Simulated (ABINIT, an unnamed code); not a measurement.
# LiGeN (P6_3mc): changed settings of a GW run in ABINIT, part 2 of 2

A base run on LiGeN (P6_3mc), then changed inputs.

ABINIT 10.8.3; PBE and many-body steps on it, plane waves. Known limits of the many-body steps: not at the basis limit; exchange with frozen shells missing; no spin-orbit coupling; coarse k mesh.

So far. Step 3 (Base): The gap on the mesh goes from 2.61 eV to 3.29 eV, a correction of +0.68 eV. Step 4 (No symmetry in the self-energy): Against G0W0 in ABINIT (3×3×1 mesh, 71 bands, screening to 114.3 eV, Godby-Needs plasmon pole), the gap moves by +0.000 eV.

**5. Contour deformation on a plasmon-pole file**

Level of this step: G0W0 on PBE, plane waves, norm-conserving pseudopotentials (ABINIT).

The input, run.abi:

```
acell 3*1.0 Angstrom
rprim 
  3.012408535488 -0.000000000022 0.000000000000
  -1.506204267725 2.608822318321 0.000000000000
  0.000000000000 0.000000000000 9.419459000000
ntypat 3
znucl 3 32 7
natom 6
typat 1 1 2 2 3 3
xred 
  0.666666666667 0.333333333333 0.743392000000
  0.333333333333 0.666666666667 0.243392000000
  -0.000000000000 -0.000000000000 0.498023000000
  -0.000000000000 -0.000000000000 0.998023000000
  0.333333333333 0.666666666667 0.603223000000
  0.666666666667 0.333333333333 0.103223000000
pp_dirpath "pseudos"
pseudos "Li.upf, Ge.upf, N.upf"
ecut 36
ngkpt 3 3 1
nshiftk 1
shiftk 0 0 0
kptopt 1
chksymbreak 0
istwfk *1
occopt 1
irdwfk 1
optdriver 4
nband 71
gwcalctyp 2
ecutsigx 36
symsigma 1
nkptgw 2
kptgw 
  0.3333333333 0.3333333333 0.0000000000
  0.0000000000 0.0000000000 0.0000000000
bdgw 
  21 24
  18 24
ecuteps 4.2
irdscr 1
indata_prefix "in"
outdata_prefix "out"
tmpdata_prefix "tmp"
```

Run with:

```bash
> OMP_NUM_THREADS=1 mpirun -n 4 abinit run.abi > log
```

What it wrote:

```text
.Version 10.8.3 of ABINIT. v10.8.2 released Aug 2026.

 Symmetries : space group P6_3 m c (#186); Bravais hP (primitive hexag.)
================================================================================
 Values of the parameters that define the memory need of the present run
     intxc =       0    ionmov =       0      iscf =       7    lmnmax =       6
     lnmax =       6     mgfft =     100  mpssoang =       3    mqgrid =    4808
     natom =       6  nloc_mem =       1    nspden =       1   nspinor =       1
    nsppol =       1      nsym =      12    n1xccc =    2501    ntypat =       3
    occopt =       1   xclevel =       2
-    mband =          71        mffmem =           1         mkmem =           1
       mpw =        5227          nfft =      102400          nkpt =           3
================================================================================
  Rough estimation (10% accuracy) of disk space for files :
================================================================================

--------------------------------------------------------------------------------
------------- Echo of variables that govern the present computation ------------
--------------------------------------------------------------------------------
 -outvars: echo values of preprocessed input variables --------
            acell      1.8897261259E+00  1.8897261259E+00  1.8897261259E+00 Bohr

             bdgw          21      24      18      24
      chksymbreak           0
             ecut      3.60000000E+01 Hartree
          ecuteps      4.20000000E+00 Hartree
         ecutsigx      3.60000000E+01 Hartree
          ecutwfn      3.60000000E+01 Hartree
-          fftalg         312
        gwcalctyp           2
           irdscr           1
[...]
setmesh: FFT mesh size selected  =    27x   27x  100
          total number of points  =        72900

 Number of electrons calculated from density =   44.0000; Expected =   44.0000
 average of density, n =  0.088079
 r_s =    1.3943
 omega_plasma =   28.6280 [eV]

 === KS Band Gaps ===
  >>>> For spin  1
   Minimum direct gap =   2.6112 [eV], located at k-point      :   0.3333  0.3333  0.0000
   Fundamental gap    =   2.6112 [eV], Top of valence bands at :   0.3333  0.3333  0.0000
                                       Bottom of conduction at :   0.3333  0.3333  0.0000
 SIGMA fundamental parameters:
 CONTOUR DEFORMATION
 number of plane-waves for SigmaX                 5227
 number of plane-waves for SigmaC and W            215
 number of plane-waves for wavefunctions          5227
 number of bands                                    71
 number of independent spin polarizations            1
 number of spinorial components                      1
 number of k-points in IBZ                           3
 number of q-points in IBZ                           3
 number of symmetry operations                      12
 number of k-points in BZ                            9
 number of q-points in BZ                            9
 number of frequencies for dSigma/dE                 9
 frequency step for dSigma/dE [eV]                0.25
 number of omega for Sigma on real axis              0
 max omega for Sigma on real axis  [eV]           0.00
 zcut for avoiding poles [eV]                     0.10

 EPSILON^-1 parameters (SCR file):
 dimension of the eps^-1 matrix on file            215
 dimension of the eps^-1 matrix used               215
 number of plane-waves for wavefunctions          5227
 number of bands                                    71
 number of q-points in IBZ                           3
 number of frequencies                               2
 number of real frequencies                          1
 number of imag frequencies                          1

 matrix elements of self-energy operator (all in [eV])

 Perturbative Calculation

--- !ERROR
message: |
    Fatal error

--- !ERROR
message: |
    Fatal error

--- from the log ---
Fatal error
```

The run stopped with an error.

The fault put into this input: contour deformation on a plasmon-pole file.

**6. The runs together**

```csv
run,mesh,bands,screening cutoff (eV),DFT gap (eV),gap on the mesh (eV),direct (eV),ε∞ used
base,3×3×1,71,114.3,2.611,3.289,3.304,11.97
no symmetry in the self-energy,3×3×1,71,114.3,2.611,3.289,3.304,11.97
```

**7. What came out**

```yaml
base: 3.289 eV
no_symmetry_in_the_self_energy: 3.289 eV
known_limits: not at the basis limit; exchange with frozen shells missing; no spin-orbit coupling; coarse k mesh
```

In words: No symmetry in the self-energy: no change against base (keys changed: symsigma). Bands and cutoff are finite, so the gap is not at the basis limit. The miss can reach some tenths of an eV and take either sign; the mesh is an error of its own. In the G0W0 runs levels were corrected at 2 k points alone, so a gap called «on the mesh» is the least over those, and an edge elsewhere would be missed. A denser mesh or path gives a starting gap of 1.45 eV: the GW mesh misses a band edge, so its gaps are not the fundamental one. The 3×3×1 mesh is coarse for this cell, which bears on the long-range parts of exchange and screening. The norm-conserving file of at least one element keeps a d shell over frozen s and p shells of the same row. Exchange with those shells is missing from the self-energy, an error of 0.3 to 0.9 eV in cases checked, whose sign depends on which edge lies on those atoms. The many-body steps are scalar-relativistic: spin-orbit coupling is not in them.

[Paths, hosts, dates, memory and timing lines, banners, echoed tables and standing remarks are left out of the program output.]

[Logs are printed without paths, hosts, clocks, repeated set-up lines and the standing remarks that a program may print on its own settings, such as how far it seeks lower states.]

[Runs of the session that timed out or met a known fault of the program may be left out.]

[Hosts, paths, dates, database ids (printed as entryN), source tags and the programs' standing remarks are cut or masked in the printed files.]

[G0W0 gaps are taken among the corrected bands and points alone; a level outside them can change the order at an edge.]

[Where the unnamed code stands beside ABINIT at settings called matched, ABINIT's density can come from a denser mesh and the files from another edition; pairs whose starting gaps differed by over 0.03 eV were left out, so agreement reads better than it is.]
